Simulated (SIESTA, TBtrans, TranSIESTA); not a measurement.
# Green-function transport: 1,7-heptanedithiolate between two Au chains, part 4 of 5

The experiment to be met: the medium class of break-junction conductances of alkanedithiols on gold decays with β = 0.94 ± 0.05 per methylene group (Charge transport in single Au|alkanedithiol|Au junctions (2008), arXiv 0802.2407). Which level of theory is enough for the transmission of 1,7-heptanedithiolate between two Au chains? The current runs along the third cell vector; the first and last atoms are layers of the leads.

SIESTA 5.4.2, TranSIESTA 5.4.2 and TBtrans 5.4.2; PBE, numerical atomic orbitals (DZP), PseudoDojo norm-conserving files converted to PSML; other levels are named step by step (the session's first sound run).

So far, conductance (G₀): step 4 (T(E) at 0 V, case PBE, DZP) 0.167; step 6 (case basis TZP) 0.152; step 8 (case energy shift 0.02 Ry) 0.0949; step 10 (LDA PseudoDojo norm-conserving, case functional LDA) 0.202. Also open channels of the lead: 1.000 in steps 4, 6 and 10.

## 12. Transmission at zero bias, case basis DZ

This step: PBE, numerical atomic orbitals (DZ), PseudoDojo norm-conserving files converted to PSML; open system by non-equilibrium Green functions (TBtrans 5.4.2).

Input file TBT.fdf:

```
TS.Voltage 0 eV
%block TBT.k
  1 0 0 0.0
  0 1 0 0.0
  0 0 1 0.0
%endblock TBT.k
%block TBT.Contour.line
  from -2.0125 eV to 2.0125 eV
  delta 0.025 eV
  method mid-rule
%endblock TBT.Contour.line
TBT.T.Bulk true
TBT.DOS.Gf true
TBT.T.Eig 3
TBT.Elecs.Eta 0.0001 eV
TBT.DOS.A true
TBT.Current.Orb true
%include DEV.fdf
```

Run with:

```sh
$ OMP_NUM_THREADS=1 mpirun -n 4 tbtrans TBT.fdf > dz.tbt0.out
```

Log:

```text
[set-up: chosen lines alone; mixer, timer, moment and ruler lines and repeats of a warning are left out throughout]
                           *  WELCOME TO TBtrans  *
reinit: Reading from file TBT.fdf
reinit: System Label: DEV
tbt: Number of transport k-points = 1
tbt: Electronic temperature (reference)             =  300.0000 K
tbt: No applied bias
tbt:           >> Electrodes <<
tbt: >> Left
tbt:   Chemical shift                               =    0.000000 eV
tbt:   Electronic temperature                       =  300.000000 K
[...]
tbt:   Electronic temperature                       =  300.000000 K
tbt:   Electrode self-energy imaginary Eta          =  0.1000E-03 eV
ts:              >> TBtrans contour <<
 Left principal cell is perfect!
 Right principal cell is perfect!
Region (27): [A]-device
  [ 4 -- 30 ]
  [ 1 -- 3 ]
  [ 4 -- 5 ]
  [ 31 -- 33 ]
  [ 29 -- 30 ]
Region (5): [TRI] device region
tbt: [memory] sum of electrode and sparse: 867.094 kB
tbt: Estimated file size of DEV.TBT.nc: 7.313 MB
[...]
Currents (ensure entire Fermi function window):
Left -> Right, V [V] / I [A]:  0.00000     V /  0.00000     A
Left -> Right, V [V] / P [W]:  0.00000     V /  0.00000     W
```

Wall time 1.2 s (4 MPI ranks of Arm Neoverse V2, shared host); peak memory 0.25 GiB.

One spin. Transmission against energy, zero at the Fermi level:

energy (eV), log10 transmission and a bar from the least value:
```
   -2.000       -1.3 #######################
   -1.900       -2.6 ###############
   -1.800       -2.9 ##############
   -1.700       -3.0 #############
   -1.600       -2.9 #############
   -1.500       -2.7 ###############
   -1.400       -2.0 ###################
   -1.300       -0.8 ##########################
   -1.275       -0.7 ##########################
   -1.200       -1.4 ######################
   -1.100       -2.1 ##################
   -1.000       -2.4 #################
   -0.900       -2.5 ################
   -0.800       -2.6 ###############
   -0.700       -2.7 ###############
   -0.600       -2.7 ###############
   -0.500       -2.5 ################
   -0.400       -2.3 #################
   -0.300       -1.8 ####################
   -0.200       -1.1 ########################
   -0.100       -0.1 ##############################
    0.000       -1.3 #######################
    0.100       -2.3 #################
    0.200       -2.9 ##############
    0.300       -3.2 ############
    0.400       -3.5 ##########
    0.500       -3.7 #########
    0.600       -3.9 #######
    0.700       -4.1 ######
    0.800       -4.2 ######
    0.900       -4.3 #####
    1.000       -4.5 ####
    1.100       -4.6 ####
    1.200       -4.7 ###
    1.300       -4.7 ###
    1.400       -4.8 ##
    1.500       -4.9 ##
    1.600       -5.0 #
    1.700       -5.0 #
    1.800       -5.1 #
    1.900       -5.1 
    2.000       -5.2
```

The conductance is 0.124 G0, 26 % under that of the case PBE, DZP. That is a thermal mean; T at the Fermi level itself gives 0.0486 G0. The thermopower is positive, since T(E) falls through the Fermi level.

## 13. The ladder of levels

This step: transmission of one junction over levels of basis, functional and code, with cost (SIESTA post-processed).

The levels are set side by side. They share one geometry, unless a row names other leads, so they differ by the settings that each row names.

Times from shared hosts. Ladder, by row:

| level | program | T at E_F, sum over listed spins | conductance (G0) | r.m.s. of T(E) from the first row | core-minutes, all zero-bias steps |
| --- | --- | --- | --- | --- | --- |
| PBE, DZP | TBtrans | 0.08553 | 0.167 | 0 | 2.93 |
| basis TZP | TBtrans | 0.08086 | 0.1521 | 0.05638 | 3.63 |
| energy shift 0.02 Ry | TBtrans | 0.0622 | 0.09494 | 0.1337 | 2.62 |
| functional LDA | TBtrans | 0.1152 | 0.2018 | 0.09266 | 2.1 |
| basis DZ | TBtrans | 0.0486 | 0.1239 | 0.09491 | 3.18 |

1e-10 stands for smaller values and for energies where a level's lead has no channel. Table of transmission by energy, zero at the Fermi level:

| energy (eV) | PBE, DZP | basis TZP | energy shift 0.02 Ry | functional LDA | basis DZ |
| --- | --- | --- | --- | --- | --- |
| -2.000 | 0.00793 | 0.00790 | 0.00849 | 0.00896 | 0.0460 |
| -1.925 | 0.635 | 0.0882 | 0.00771 | 0.0355 | 0.00316 |
| -1.875 | 0.911 | 0.521 | 0.00851 | 0.324 | 0.00195 |
| -1.850 | 0.0694 | 0.153 | 0.00987 | 0.810 | 0.00165 |
| -1.800 | 0.0121 | 0.0134 | 0.0218 | 0.0158 | 0.00130 |
| -1.725 | 0.00519 | 0.00511 | 0.997 | 0.00468 | 0.00106 |
| -1.600 | 0.00297 | 0.00285 | 9.6e-4 | 0.00257 | 0.00113 |
| -1.400 | 0.00325 | 0.00309 | 0.00129 | 0.00322 | 0.00990 |
| -1.200 | 0.0643 | 0.0644 | 0.0893 | 0.0832 | 0.0383 |
| -1.000 | 0.00565 | 0.00555 | 0.00374 | 0.00626 | 0.00433 |
| -0.800 | 0.00358 | 0.00363 | 0.00328 | 0.00398 | 0.00235 |
| -0.600 | 0.00434 | 0.00445 | 0.00355 | 0.00447 | 0.00198 |
| -0.400 | 0.0119 | 0.0123 | 0.0141 | 0.0118 | 0.00540 |
| -0.200 | 0.110 | 0.111 | 0.0837 | 0.0908 | 0.0715 |
| -0.125 | 0.445 | 0.580 | 0.507 | 0.330 | 0.628 |
| -0.100 | 0.742 | 0.713 | 0.478 | 0.712 | 0.781 |
| -0.075 | 0.675 | 0.604 | 0.337 | 0.748 | 0.624 |
| 0.000 | 0.0855 | 0.0809 | 0.0622 | 0.115 | 0.0486 |
| 0.200 | 0.00224 | 0.00235 | 0.00216 | 0.00226 | 0.00141 |
| 0.400 | 4.7e-4 | 4.9e-4 | 4.5e-4 | 4.5e-4 | 3.2e-4 |
| 0.600 | 1.6e-4 | 1.6e-4 | 1.4e-4 | 1.5e-4 | 1.2e-4 |
| 0.800 | 6.4e-5 | 6.6e-5 | 5.5e-5 | 5.8e-5 | 6.1e-5 |
| 1.000 | 3.0e-5 | 3.0e-5 | 2.4e-5 | 2.6e-5 | 3.5e-5 |
| 1.200 | 1.5e-5 | 1.5e-5 | 1.1e-5 | 1.2e-5 | 2.2e-5 |
| 1.400 | 7.5e-6 | 7.4e-6 | 5.7e-6 | 6.2e-6 | 1.5e-5 |
| 1.600 | 4.0e-6 | 3.8e-6 | 2.9e-6 | 3.2e-6 | 1.1e-5 |
| 1.800 | 2.1e-6 | 2.0e-6 | 1.5e-6 | 1.6e-6 | 8.5e-6 |
| 2.000 | 1.1e-6 | 1.0e-6 | 7.3e-7 | 7.6e-7 | 6.8e-6 |

## 14. The electrode run with other settings

This step: PBE, numerical atomic orbitals (DZP), PseudoDojo norm-conserving files converted to PSML; periodic bulk run (SIESTA 5.4.2).

System of this step: principal layer of the lead. The cell holds 3 atoms: 3 Au. Cell: a = 10.322 Å, b = 11.770 Å, c = 7.800 Å, α = 90.0°, β = 90.0°, γ = 90.0°. Vacuum lies along a and b. The structure's axis is c.

Input file ELEC.fdf:

```
SystemLabel ELEC
NumberOfAtoms 3
NumberOfSpecies 4
%block ChemicalSpeciesLabel
  1 79 Au
  2 16 S
  3 1 H
  4 6 C
%endblock ChemicalSpeciesLabel
LatticeConstant 1.0 Ang
%block LatticeVectors
  10.321802 0.000000 0.000000
  0.000000 11.770167 0.000000
  0.000000 0.000000 7.800000
%endblock LatticeVectors
AtomicCoordinatesFormat Ang
%block AtomicCoordinatesAndAtomicSpecies
  5.160901 5.885083 1.300000 1
  5.160901 5.885083 3.900000 1
  5.160901 5.885083 6.500000 1
%endblock AtomicCoordinatesAndAtomicSpecies
XC.Functional GGA
XC.Authors PBE
PAO.BasisSize DZP
PAO.EnergyShift 0.01 Ry
PAO.SplitNorm 0.15
Mesh.Cutoff 300 Ry
ElectronicTemperature 300 K
Spin non-polarized
MaxSCFIterations 200
SCF.MustConverge true
SCF.DM.Tolerance 0.0001
SCF.H.Tolerance 0.001 eV
SCF.Mixer.Method Pulay
SCF.Mixer.Weight 0.1
SCF.Mixer.History 10
WriteMullikenPop 1
%block kgrid.MonkhorstPack
  1 0 0 0.0
  0 1 0 0.0
  0 0 4 0.0
%endblock kgrid.MonkhorstPack
Diag.ParallelOverK true
TS.HS.Save true
TS.DE.Save true
```

Run with:

```sh
$ OMP_NUM_THREADS=1 mpirun -n 4 siesta ELEC.fdf > dzp.v0.lead.out
```

Log:

```text
[set-up: chosen lines alone; mixer, timer, moment and ruler lines and repeats of a warning are left out throughout]
                           *  WELCOME TO SIESTA  *
reinit: Reading from file ELEC.fdf
reinit: System Label: ELEC
Semicore shell(s) with  8 electrons included in the valence for Au
%block PAO.Basis                 # Define Basis set
# WARNING: This information might be incomplete!
Au                    5                    # Species label, number of l-shells
 n=5   0   1                         # n, l, Nzeta
   2.437
   1.000
 n=6   0   2                         # n, l, Nzeta
   6.130      4.444
   1.000      1.000
 n=5   1   1                         # n, l, Nzeta
   2.867
   1.000
 n=6   1   1                         # n, l, Nzeta
   6.130
   1.000
 n=5   2   2                         # n, l, Nzeta
   4.668      3.122
   1.000      1.000
S                     2                    # Species label, number of l-shells
 n=3   0   2                         # n, l, Nzeta
   4.449      3.085
   1.000      1.000
 n=3   1   2 P   1                   # n, l, Nzeta, Polarization, NzetaPol
   5.501      3.851
   1.000      1.000
H                     1                    # Species label, number of l-shells
 n=1   0   2 P   1                   # n, l, Nzeta, Polarization, NzetaPol
   5.233      3.529
   1.000      1.000
C                     2                    # Species label, number of l-shells
 n=2   0   2                         # n, l, Nzeta
   4.484      3.048
   1.000      1.000
 n=2   1   2 P   1                   # n, l, Nzeta, Polarization, NzetaPol
   5.436      3.692
   1.000      1.000
%endblock PAO.Basis
siesta: System type = chain
initatomlists: Number of atoms, orbitals, and projectors:      3    57    75
redata: Spin configuration                          = none
redata: Mesh Cutoff                                 =   300.0000 Ry
redata: Max. number of SCF Iter                     =      200
Total number of electrons:    57.000000
siesta: k-grid: Number of k-points = 3
Attempting to read DM from file... Failed...
InitMesh: MESH = 108 x 128 x 90 = 1244160
InitMesh: Mesh cutoff (required, used) =   300.000   302.579 Ry
[...]
iscf     Eharris(eV)        E_KS(eV)     FreeEng(eV)     dDmax    Ef(eV) dHmax(eV)
   scf:    1   -12035.907477   -12069.540344   -12069.569419  2.864638 -1.376164 18.925221
   scf:    2   -12083.967072   -12077.130847   -12077.160003  0.416151 -2.598276 13.830253
   scf:    3   -12086.651481   -12086.370312   -12086.388267  1.714859 -5.627689  2.298230
   scf:    4   -12086.196640   -12086.572283   -12086.590857  0.421640 -5.043760  1.622742
   scf:    5   -12086.700520   -12086.646485   -12086.669551  0.060380 -5.271169  0.788126
   scf:    6   -12086.591945   -12086.622589   -12086.641615  0.022462 -5.245540  1.058558
   scf:    7   -12086.684908   -12086.657747   -12086.680255  0.040297 -5.387604  0.528836
   scf:    8   -12086.669109   -12086.668013   -12086.695683  0.057777 -5.465597  0.069981
   scf:    9   -12086.654209   -12086.663215   -12086.692909  0.041495 -5.498650  0.216659
   scf:   10   -12086.667213   -12086.668090   -12086.695157  0.050722 -5.458138  0.113273
mix: Pulay -- inversion failed, > SVD [rank/size] 5 / 9
   scf:   11   -12086.666838   -12086.667810   -12086.695978  0.016897 -5.473035  0.003885
   scf:   12   -12086.668063   -12086.667945   -12086.695964  0.002523 -5.471046  0.015546
   scf:   13   -12086.667997   -12086.667972   -12086.695950  0.000641 -5.470386  0.021533
   scf:   14   -12086.667731   -12086.667858   -12086.695978  0.002384 -5.472360  0.005975
   scf:   15   -12086.667773   -12086.667816   -12086.695980  0.000752 -5.472984  0.001069
   scf:   16   -12086.667812   -12086.667814   -12086.695980  0.000036 -5.473014  0.000829
SCF Convergence by DM+H criterion
max |DM_out - DM_in|         :     0.0000360622
max |H_out - H_in|      (eV) :     0.0008291320
SCF cycle converged after 16 iterations
[...]
siesta: E_KS(eV) =           -12086.6678
[...]
Max    0.000001    constrained
[...]
siesta: Final energy (eV):
siesta:  Band Struct. =   -1949.385717
siesta:       Kinetic =    3490.959244
siesta:       Hartree =    9744.638871
siesta:         Edftu =       0.000000
siesta:       Eso     =       0.000000
siesta:    Ext. field =       0.000000
siesta:         Exch. =   -2004.621915
siesta:         Corr. =    -120.381676
siesta:     Bulk bias =       0.000000
siesta:   Exch.-corr. =   -2125.003590
siesta:  Ion-electron =  -23406.083983
siesta:       Ion-ion =     208.821644
siesta:       Ekinion =       0.000000
siesta: D3 dispersion =       0.000000
siesta:         Total =  -12086.667814
siesta:         Fermi =      -5.473014
[...]
WARNING: BASIS_ENTHALPY and BASIS_HARRIS_ENTHALPY files are deprecated. They will be removed in future releases.
[...]
Mulliken Atomic Populations:
Atom #   charge [q] valence [e]  Species
     1     0.000000   19.000000  Au
     2     0.000000   19.000000  Au
     3    -0.000000   19.000000  Au
--------------------
 Total    -0.000000
[...]
Job completed
Job completed
```

The job ended after 4.4 s (4 MPI ranks; peak memory 0.83 GiB).

The run finished with changed settings (lead_nz = 4); it serves as a test.

[end of part 4 of 5]

[Logs are printed without paths, hosts, clocks, repeated set-up lines and the standing remarks that a program may print on its own settings, such as how far it seeks lower states.]

[Hosts, paths, dates, database ids (printed as entryN), source tags and the programs' standing remarks are cut or masked in the printed files.]

[The hand estimate by Mott's formula is printed only where it lies within 25 % of the full integral.]
